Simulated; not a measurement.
## The (001) face of Bi (6-atom slab): surface electronic structure

Aim: the bands that angle-resolved photoemission would see on the (001) face of Bi (6-atom slab), and the vacuum level. Spin–orbit coupling is left out of the bands unless a step names it.

Method: DFT, PBEsol, plane-wave PAW, default files, scalar-relativistic.

The database entry behind the starting cell lists a temperature near 78 K, so it need not match the best structure at ambient conditions.

### Step 1. The starting structure

It takes space group R-3m (No. 166, trigonal). Conventional cell: a = 4.535 Å, b = 4.535 Å, c = 11.814 Å, α = 90.00°, β = 90.00°, γ = 120.00°. Nearest to Bi lie 3 Bi at 3.06 Å.

### Step 2. The crystal that the slab is cut from

The crystal itself, as given and without relaxation, is the reference for what the surface changes.

input.yaml

```yaml
crystal:
  lattice:
    - [2.2675, 1.3091417354, 3.938]
    - [-2.2675, 1.3091417354, 3.938]
    - [0.0, -2.6182834708, 3.938]
  atoms:
    - { symbol: Bi, position: [0.766, 0.766, 0.766] }
    - { symbol: Bi, position: [0.234, 0.234, 0.234] }
kpoints:
  mp_grid: { grid: [10, 10, 10] }
scf:
  occupations: { method: fermi_dirac, width: 0.05 }
  n_extra_bands: 12
hamiltonian:
  xc: pbesol
  pseudopotentials: { kind: paw }
output:
  forces: true
  stress: true
  efg: { contact_densities: true }
  dos:
    projected: true
    de: 0.05
    e_range: [-30, 12]
    nscf_kmesh: { grid: [16, 16, 16] }
```

The run is started by

```sh
$ dft run input.yaml --threads 4 --pin off --max-ram 8192MiB --backend cpu --events-out ev --progress --plain --runs-dir out
```

Numbers of over 12 decimals in the logs are rounded to 6 here.

Output:

```text
scf.n_extra_bands = 12 over 15 filled bands (N_el = 30.0): the run solves 27 bands
Bi: output.efg is read without spin–orbit coupling, which moves field gradients at and beside such atoms by some per cent and up to a factor of two; PAW files take it under magnetization.noncollinear and magnetization.spin_orbit
Engine: dft, x86_64-unknown-linux-gnu
Pseudopotentials: kind: paw
Pseudopotential: Bi, paw, valence charge 15, recommended cutoff 420 eV (normal), Bi.paw
Functional definition: PBEsol
  exchange = pbesol_x
  correlation = pbesol_c
Crystal: 2 atoms, lattice volume = 70.139 Å³
Basis set: ecut = 420 eV, 1369 PW (Γ), exchange–correlation on 64×64×64 points (8 copies of the dense FFT grid, shifted against one another)
Bands: 27, of which v1, the nominal top of the filled ones, is band 15 counted from 1 (14 counted from 0)
Symmetry: 12 space group operations
Space group: R-3m (ITA 166), of the structure as read, at distance tolerance 4.1e-5 Å
k-points: 116 of 1000
Non-local potential: Bi, projectors of the file, l = 0: 2, l = 1: 2, l = 2: 2, l = 3: 2
PAW form: soft (Blöchl's): semilocal exchange-correlation on the pseudo side does not see the compensation charge
PAW frozen core: Bi, regenerated for the run's functional, and the local potential with it (the file was generated under x = pbe(κ = 0.804, μ = 0.219515), c = pbe(β = 0.066725))
PAW one-centre angular grid: Bi, 590 points (default); XC on 64 Gauss nodes
Initial density: superposition of atomic densities (neutral atoms: chi_scale 0, normalization atom), corrected by the library's trained network
Initial wavefunctions: pseudopotential atomic-orbital guess
Functional: x = pbesol(κ = 0.804, μ = 0.123457), c = pbesol(β = 0.046)
SCF iter   1: F=—  HF=-24484.004294 eV  |F-HF|=—  |Δ(HF+E_count)|=         —  Δρ=1.65e-3  dr2=2.51e-3  ethr=1.77e-3  ⟨swp⟩=6.6  Hψ=16148  notcnv=0  defer=274
preconditioner: auto → Kerker (q_TF=auto, 2.368 Å⁻¹)  [metal: Δε(μ)=0.106 eV  Ē_g=25.234 eV  σ=0.050 eV  W_gap=0.47  n_scr=14 (ndim 8)  ℏωp=24.3 eV  f_vac=0.003  D(μ)=0.19/eV (n_scr^D=0)]
SCF iter   2: F=—  HF=-24484.002219 eV  |F-HF|=—  |Δ(HF+E_count)|=   2.08e-3  Δρ=1.10e-3  dr2=1.13e-3  ethr=8.38e-6  ⟨swp⟩=2.6  Hψ=5926  notcnv=0  defer=430
SCF iter   3: F=—  HF=-24484.001992 eV  |F-HF|=—  |Δ(HF+E_count)|=   2.27e-4  Δρ=5.23e-4  dr2=1.37e-4  ethr=3.78e-6  ⟨swp⟩=2.0  Hψ=4205  notcnv=0  defer=430
SCF iter   4: F=—  HF=-24484.001934 eV  |F-HF|=—  |Δ(HF+E_count)|=   5.78e-5  Δρ=2.07e-4  dr2=4.27e-5  ethr=4.57e-7  ⟨swp⟩=2.0  Hψ=4058  notcnv=0  defer=430
SCF iter   5: F=—  HF=-24484.001925 eV  |F-HF|=—  |Δ(HF+E_count)|=   9.47e-6  Δρ=5.11e-5  dr2=2.37e-6  ethr=1.42e-7  ⟨swp⟩=2.1  Hψ=4208  notcnv=0  defer=430
SCF iter   6: F=—  HF=-24484.001925 eV  |F-HF|=—  |Δ(HF+E_count)|=   4.76e-7  Δρ=1.15e-5  dr2=1.12e-7  ethr=7.91e-9  ⟨swp⟩=2.9  Hψ=4163  notcnv=0  defer=430
SCF iter   7: F=-24484.001925 eV  HF=-24484.001925 eV  |F-HF|=8.26e-10  |Δ(HF+E_count)|=   7.67e-8  Δρ=3.20e-6  dr2=8.50e-9  ethr=3.33e-10  ⟨swp⟩=12.2  Hψ=16996  notcnv=0
SCF 1 converged in 7 iterations: F = -24484.001925 eV  dr2 = 8.50e-9
  greatest PAW one-centre occupation: 0.987 electrons in one spin orbital (limit 2), on the Bi atom at site 1 (counted from 0), in its partial waves of l = 2
NSCF: frozen V_eff on 417 k-points
SCF converged after 7 iterations
Free energy (F): -24484.001925 eV
Harris-Foulkes:  -24484.001925 eV  (|F-HF|=8.26e-10)
Internal energy: -24484.000162 eV  (E = F + TS)
E sigma→0 (E₀):  -24484.001044 eV
Entropy (-TS):   -0.001763 eV (-0.882 meV/atom)
Fermi energy:    9.577258 eV
--- Per-component energies (eV) ---
  E_band       = -220.238269
  E_kinetic    = 605.491983
  E_local      = -3113.249886  (includes V_loc(G=0)·N_el)
  E_nonlocal   = 1122.941614
  E_hartree    = 1013.538677
  E_xc         = -300.140404
  E_vxc        = -287.828169  (∫ρ·V_xc dr)
  E_paw        = -21019.229449  (= ΣΔE_a)
  E_vpaw       = -574.672149  (= ΣTr[D̂ρ^β])
  E_aug_tail   = -0.000926  (compensation charges beyond the density's cutoff)
  E_ewald      = -2793.531276
  E_core_change = 0.179504  (= ΣΔE_core)
  E_smearing   = -0.001763  (= −TS)
  E_closure    = -0.000000  (closes the sum)
  Σ components = -24484.001925   (vs F -24484.001925, Δ=0.00e0)
--- Forces (eV/Å), atoms counted from 1 ---
  atom   1  Bi    -0.00000000    -0.00000000    -0.14590671
  atom   2  Bi     0.00000000     0.00000000     0.14590671
  max |Σ_I F_I| component: 2.78e-17 eV/Å
--- Stress (GPa, compression-positive) ---
       -0.271451       0.000000      -0.000000
        0.000000      -0.271451      -0.000000
       -0.000000      -0.000000      -0.240652
  P = ⅓ Tr σ = -0.2612 GPa (-2.612 kbar)
--- PAW observables at the nuclei: V_zz in 10²¹ V/m², potentials from the cell's mean, atoms counted from 1 ---
  atom   1  Bi V_zz =    -3.145652   η = 0.0000   by run symmetry: allowed
            electrostatic potential = -17830.753992 V   contact ρ = 17883882.693160 e/Å³
  atom   2  Bi V_zz =    -3.145652   η = 0.0000   by run symmetry: allowed
            electrostatic potential = -17830.753992 V   contact ρ = 17883882.693160 e/Å³
--- Band table (eV; the first three rows and the last of 116) ---
  k-point 0: bands = [... 11 lower, 2.1651, 8.1247, 8.3842, 8.3842, 12.1041, 12.5753, 12.5753, 15.2198, ... 8 higher]
  k-point 1: bands = [... 11 lower, 1.9422, 8.1694, 8.3759, 8.3848, 11.9380, 12.1331, 12.3451, 14.7506, ... 8 higher]
  k-point 2: bands = [... 11 lower, 1.3476, 8.2047, 8.3638, 8.4781, 11.1404, 11.6281, 11.8011, 14.6037, ... 8 higher]
  k-point 115: bands = [... 11 lower, -0.3188, 8.6473, 8.9934, 8.9934, 10.2763, 10.2763, 10.3362, 16.5639, ... 8 higher]
```

Elapsed: 9.2 s, on 4 threads of AMD EPYC 7B13 (Zen 3), shared host; peak memory 0.68 GiB.

In the SCF lines HF is the Harris–Foulkes energy and dr2 the Hartree energy of the density residual, in eV; the loop may stop once dr2 is under the threshold and the program's other checks hold. Hψ counts applications of the Hamiltonian.

This step gave:

```yaml
free_energy: -24484.0019 eV
energy_at_zero_smearing: -24484.0010 eV
smearing_term_ts: 0.001763 eV
fermi_energy: 9.577 eV
symmetry_operations: 12
pressure: -0.2612 GPa
zero_of_energy: Fermi level
share_of_occupied_states_in_no_projected_shell: 0.0019 of the occupied states in the window
dos_at_the_fermi_level: 0.0386 states/eV/cell
```

The DOS has structure finer than the step of the table below, so its rows give means over 2 eV, whole bins alone (the curve runs from -24.4 to 11.9 eV). Peaks (eV: height): total -22.6: 65.6; Bi 6p -9.9: 0.259, -1.3: 1.76, 0.8: 1.55, 2.6: 1.53; Bi 6s -11.2: 1.65, -9.9: 1.62; Bi 5d -22.6: 65.5.

DOS against E, zero at the Fermi level; means over each step; values in states/eV/cell:

```csv
E (eV),total,Bi 6p,Bi 6s,Bi 5d
-22,10.00,0.00754,0.00312,9.99
-20,0,0,0,0
-18,0,0,0,0
-16,0,0,0,0
-14,0.0111,5.1e-4,0.0106,0
-12,0.909,0.118,0.788,0.00146
-10,0.903,0.112,0.789,0.00176
-8,0.177,0.0157,0.161,1.3e-4
-6,0,0,0,0
-4,0.813,0.788,0.0198,9.8e-4
-2,1.71,1.62,0.0760,0.00254
0,0.925,0.828,0.0737,0.00143
2,1.35,1.17,0.0521,0.00165
4,1.39,0.897,0.0150,7.3e-4
6,1.27,0.308,0.00411,1.5e-4
8,1.58,0.0236,0.00147,0
10,2.08,0.0329,0.00155,0
```

Simulated valence spectra by photon energy, shown to 13 eV, since a deeper line would dwarf them at some energies; the 100 % can be that line's tail at the edge; this run's widths, added to any smearing of the DOS itself: Gaussian 0.1 eV, Lorentzian 0.1 eV plus 0.05 an eV of depth. Intensity against binding energy, zero at the Fermi level; values in % of the maximum within 13 eV:

```csv
binding energy (eV),21.2 eV,100 eV,600 eV,1486.7 eV,5950 eV
-1.0,1.47,9.59,5.07,5.79,3.78
-0.5,2.46,10.9,6.14,6.93,4.86
0.0,8.70,16.9,12.1,13.2,11.3
0.5,58.4,62.7,57.9,61.5,61.1
1.0,89.4,90.6,84.5,89.8,89.9
1.5,99.1,99.3,92.1,98.0,98.3
2.0,98.2,98.5,90.8,96.7,96.7
2.5,98.3,98.7,90.2,96.3,96.1
3.0,90.1,91.5,82.7,88.3,87.7
3.5,65.4,70.3,61.6,66.1,64.6
4.0,50.2,57.3,48.7,52.4,50.4
4.5,29.3,39.6,31.4,34.0,31.3
5.0,6.43,20.7,12.8,14.2,10.8
5.5,2.85,18.6,10.4,11.7,7.96
6.0,1.93,18.9,10.3,11.7,7.71
6.5,1.63,19.9,11.1,12.4,8.26
7.0,1.69,21.5,12.6,14.0,9.69
7.5,2.56,24.8,17.0,18.4,14.1
8.0,4.92,31.1,26.6,27.7,24.0
8.5,8.37,39.5,39.2,40.0,37.1
9.0,13.7,51.8,58.1,58.4,56.8
9.5,21.6,69.7,86.4,85.9,86.4
10.0,24.5,78.0,97.3,96.7,97.5
10.5,15.7,66.6,74.3,74.8,72.7
11.0,12.1,75.9,86.9,87.2,85.4
11.5,-,83.9,96.9,97.1,95.4
12.0,-,75.8,78.7,79.9,75.5
12.5,-,67.6,59.9,62.0,54.8
```

Recipe: projected DOS times atomic cross section and asymmetry factor (linear light, 54.7° from the polarisation), occupied states only, Fermi edge at 20 K, a Lorentzian width of 0.1 eV growing by 0.05 eV per eV of binding energy, and a resolution of 0.1 eV. Curves are cut 10 eV under the photon energy, above any shell that the free atom's threshold puts out of reach, or at the lower edge of the window: 11.2 eV at 21.2 eV, 24.4 eV at 100 eV, 24.4 eV at 600 eV, 24.4 eV at 1486.7 eV and 24.4 eV at 5950 eV. Matrix elements of the solid and inelastic losses aren't modelled, nor non-dipole terms, which matter above 3 keV.

Share of each shell in the spectrum's area (%), by photon energy:

```csv
shell,21.2 eV,100 eV,600 eV,1486.7 eV,5950 eV
Bi 6s,11.0,0.7,3.0,2.5,5.1
Bi 6p,89.0,1.4,3.0,2.7,5.2
Bi 5d,0.0,97.9,94.0,94.8,89.7
```

Cross sections used, in Mb an electron:

```csv
shell,21.2 eV,100 eV,600 eV,1486.7 eV,5950 eV
Bi 6s,0.44,0.016,0.0022,5.5e-4,5.3e-5
Bi 6p,1.4,0.019,0.0013,3.6e-4,3.2e-5
Bi 5d,-,0.42,0.013,0.0041,1.8e-4
```

The DOS rests on a finite mesh, so a small value at the Fermi level is uncertain. At the Fermi level the DOS is 0.04 states/eV a cell, a small value.

### Step 3. Relaxing the atoms

System of this step: Bi. The cell holds 6 atoms: 6 Bi. Cell: a = 4.535 Å, b = 4.535 Å, c = 22.467 Å, α = 90.0°, β = 90.0°, γ = 120.0°. It derives from Bi. How the cell was made: stoichiometric; both faces alike. Regions: L1, 1 atom (1 Bi); L2, 1 atom (1 Bi); L3, 1 atom (1 Bi); mid, 1 atom (1 Bi); rest, 2 atoms (2 Bi). Vacuum lies along c.

The cut or typed positions aren't at rest, and spectra shift with geometry, so the relaxation comes first. 2 atoms are held to stand for the bulk.

input.yaml

```yaml
crystal:
  lattice:
    - [4.535, 0.0, 0.0]
    - [-2.2675, 3.9274252062, 0.0]
    - [0.0, 0.0, 22.466952]
  atoms:
    - { symbol: Bi, position: [0.666666667, 0.333333333, 0.710686167] }
    - { symbol: Bi, position: [0.0, 0.0, 0.639873179] }
    - { symbol: Bi, position: [0.333333333, 0.666666667, 0.535406494] }
    - { symbol: Bi, position: [0.666666667, 0.333333333, 0.464593506] }
    - { symbol: Bi, position: [0.0, 0.0, 0.360126821] }
    - { symbol: Bi, position: [0.333333333, 0.666666667, 0.289313833] }
kpoints:
  mp_grid: { grid: [12, 12, 1] }
scf:
  occupations: { method: fermi_dirac, width: 0.05 }
  n_extra_bands: 8
hamiltonian:
  xc: pbesol
  pseudopotentials: { kind: paw }
output:
  forces: true
  write_potential: true
  volumetric_format: []
relax:
  f_tol: 0.03
  max_steps: 45
  constraints: [{ sites: [2, 3] }]
```

Output:

```text
[...]
Crystal: 6 atoms, lattice volume = 400.156 Å³
Basis set: ecut = 420 eV, 7845 PW (Γ), exchange–correlation on 64×64×320 points (8 copies of the dense FFT grid, shifted against one another)
Bands: 53, of which v1, the nominal top of the filled ones, is band 45 counted from 1 (44 counted from 0)
Symmetry: 12 space group operations
[...]
k-points: 19 of 144
[...]
SCF iter   1: F=—  HF=-73451.389180 eV  |F-HF|=—  |Δ(HF+E_count)|=         —  Δρ=1.65e-3  dr2=7.80e-2  ethr=1.77e-3  ⟨swp⟩=10.5  Hψ=4249  notcnv=0
[...]
SCF iter   6: F=-73451.382236 eV  HF=-73451.382238 eV  |F-HF|=2.22e-6  |Δ(HF+E_count)|=   1.66e-6  Δρ=1.55e-5  dr2=3.03e-6  ethr=2.19e-8  ⟨swp⟩=13.1  Hψ=10755  notcnv=0
SCF 1 converged in 6 iterations: F = -73451.382236 eV  dr2 = 3.03e-6
[...]
relax step   1: F+E_penalty+E_count = -73451.38223602 eV  Δ(F+E_penalty+E_count) = +0.000e0 eV  max|allowed force component| = 8.875e-2 eV/Å  Δτ_max = 0.0000 Å  (6 SCF iters, dr2 threshold 2.25e-5 eV, accepted)
[...]
iter 1 solved again at ethr=7.08e-7 eV; its pass at ethr=3.10e-3 eV (dr2=6.37e-4 eV) is discarded
[...]
SCF iter   7: F=-73451.382255 eV  HF=-73451.382255 eV  |F-HF|=1.24e-9  |Δ(HF+E_count)|=   1.22e-8  Δρ=7.99e-7  dr2=3.45e-9  ethr=1.11e-10  ⟨swp⟩=10.9  Hψ=7946  notcnv=0
SCF 2 converged in 7 iterations: F = -73451.382255 eV  dr2 = 3.45e-9
relax step   2: F+E_penalty+E_count = -73451.38225456 eV  Δ(F+E_penalty+E_count) = -1.854e-5 eV  max|allowed force component| = 8.582e-2 eV/Å  Δτ_max = 0.0151 Å  (7 SCF iters, accepted)
SCF iter   1: F=—  HF=-73451.383362 eV  |F-HF|=—  |Δ(HF+E_count)|=         —  Δρ=2.24e-4  dr2=2.60e-4  ethr=2.88e-6  ⟨swp⟩=3.1  Hψ=2373  notcnv=0  defer=20
[...]
SCF iter   6: F=-73451.383512 eV  HF=-73451.383512 eV  |F-HF|=2.17e-9  |Δ(HF+E_count)|=   3.13e-9  Δρ=1.61e-6  dr2=9.26e-9  ethr=1.11e-10  ⟨swp⟩=11.0  Hψ=7769  notcnv=0
SCF 3 converged in 6 iterations: F = -73451.383512 eV  dr2 = 9.26e-9
relax step   3: F+E_penalty+E_count = -73451.38351160 eV  Δ(F+E_penalty+E_count) = -1.257e-3 eV  max|allowed force component| = 4.890e-3 eV/Å  Δτ_max = 0.0125 Å  (6 SCF iters, accepted)
SCF iter   1: F=—  HF=-73451.383332 eV  |F-HF|=—  |Δ(HF+E_count)|=         —  Δρ=7.69e-5  dr2=2.02e-5  ethr=3.84e-7  ⟨swp⟩=3.8  Hψ=2487  notcnv=0  defer=21
[...]
SCF iter   6: F=-73451.383547 eV  HF=-73451.383548 eV  |F-HF|=3.96e-9  |Δ(HF+E_count)|=   3.52e-8  Δρ=3.69e-7  dr2=4.12e-9  ethr=1.11e-10  ⟨swp⟩=9.1  Hψ=7776  notcnv=0
SCF 4 converged in 6 iterations: F = -73451.383547 eV  dr2 = 4.12e-9
relax step   4: F+E_penalty+E_count = -73451.38354750 eV  Δ(F+E_penalty+E_count) = -3.590e-5 eV  max|allowed force component| = 3.250e-3 eV/Å  Δτ_max = 0.0035 Å  (6 SCF iters, accepted)
NSCF: frozen V_eff on 19 k-points
the band table was solved once a step of the walk had ended and its energy, with any forces and stress, was formed, with the checks that follow a solve (4760 applications of the Hamiltonian). They found nothing against the state; the energy, forces and stress were not computed again (output.eigenvalues in the input reference)
WARN: The output density's exchange-correlation potential varies sharply where the density is thin. Do not read a vacuum level from v_tot or v_xc, or from such a field of the output density. On a cell that repeats whose density bears no net charge and no dipole along the vacuum's axis use v_es (v_loc + v_h of the components); under efield.dipole_correction with no amplitude use v_es + v_field, which holds any externa [...]
SCF converged after 6 iterations
Free energy (F): -73451.383547 eV
[...]
Internal energy: -73451.378058 eV  (E = F + TS)
E sigma→0 (E₀):  -73451.380803 eV
Entropy (-TS):   -0.005489 eV (-0.915 meV/atom)
Fermi energy:    3.127057 eV
[...]
--- Forces (eV/Å), atoms counted from 1 ---
  atom   1  Bi     0.00000000     0.00000000    -0.00048554
  atom   2  Bi     0.00000000    -0.00000000    -0.00325002
  atom   3  Bi     0.00000000     0.00000000     0.03120852
  atom   4  Bi     0.00000000    -0.00000000    -0.03120852
  atom   5  Bi     0.00000000     0.00000000     0.00325002
  atom   6  Bi    -0.00000000    -0.00000000     0.00048554
  max |Σ_I F_I| component: 9.25e-18 eV/Å
--- Band table (eV; the first three rows and the last of 19) ---
  k-point 0: bands = [... 41 lower, 2.2520, 2.4830, 2.4830, 2.7217, 2.7408, 4.1805, 4.1805, 4.2417, ... 4 higher]
  k-point 1: bands = [... 41 lower, 2.1332, 2.4657, 2.7320, 3.0569, 3.2434, 3.7432, 4.2960, 4.3059, ... 4 higher]
  k-point 2: bands = [... 41 lower, 2.0616, 2.2624, 2.3206, 2.9266, 3.4395, 4.3775, 4.5091, 4.5517, ... 4 higher]
  k-point 18: bands = [... 41 lower, 0.5616, 1.6703, 1.6703, 1.7068, 4.3844, 4.3844, 4.5378, 6.0072, ... 4 higher]
--- Relaxed structure (4 steps of the walk, 4 accepted, 0 SCFs on fresh bases) ---
  F+E_penalty+E_count = -73451.38354750 eV   max|allowed force component| = 3.250e-3 eV/Å
  atoms:
    - { symbol: Bi, position: [0.666667, 0.333333, 0.710564] }
    - { symbol: Bi, position: [-5.383032163028704e-19, -1.538009189436804e-19, 0.639147] }
    - { symbol: Bi, position: [0.333333, 0.666667, 0.535406] }
    - { symbol: Bi, position: [0.666667, 0.333333, 0.464594] }
    - { symbol: Bi, position: [5.383032163028699e-19, 1.5380091894368056e-19, 0.360853] }
    - { symbol: Bi, position: [0.333333, 0.666667, 0.289436] }
```

Wall time 16 s (4 threads); peak memory 1 GiB.

The steps of the relaxation:

```csv
step,energy less that of the first step (eV),largest force component (eV/Å)
1,0.0000,0.0888
2,0.0000,0.0858
3,-0.0013,0.0049
4,-0.0013,0.0032
```

Forces are held to the 12 operations that the run works with; a distortion that breaks them can't arise in this run.

The atoms that moved most (Å):

```csv
atom,dx,dy,dz,length
Bi5,0.000,0.000,0.016,0.016
Bi2,0.000,0.000,-0.016,0.016
```

The relaxed structure:

```xyz
6
Lattice="4.5350 0.0000 0.0000 -2.2675 3.9274 0.0000 0.0000 0.0000 22.4670" Properties=species:S:1:pos:R:3
Bi    2.2675    1.3091   15.9642
Bi    0.0000    0.0000   14.3597
Bi    0.0000    2.6183   12.0290
Bi    2.2675    1.3091   10.4380
Bi    0.0000    0.0000    8.1073
Bi    0.0000    2.6183    6.5027
```

This step gave:

| Property | Result |
| --- | --- |
| free energy | -73451.3835 eV |
| energy at zero smearing | -73451.3808 eV |
| smearing term TS | 0.005489 eV |
| Fermi energy | 3.127 eV |
| work function, upper face | 4.112 eV |
| work function, lower face | 4.112 eV |

The relaxation ends 0.2 meV an atom lower, with a largest force component of 0.0032 eV/Å on the free atoms.

(Part 1 of 2 ends here.)

[Logs are printed without paths, hosts, clocks, repeated set-up lines and the standing remarks that a program may print on its own settings, such as how far it seeks lower states.]

[Hosts, paths, dates, database ids (printed as entryN), source tags and the programs' standing remarks are cut or masked in the printed files.]

[Maps of the electrostatic potential energy from the program leave out the sawtooth potential of an applied field or a dipole correction, so their vacuum need not be flat; work functions include it.]
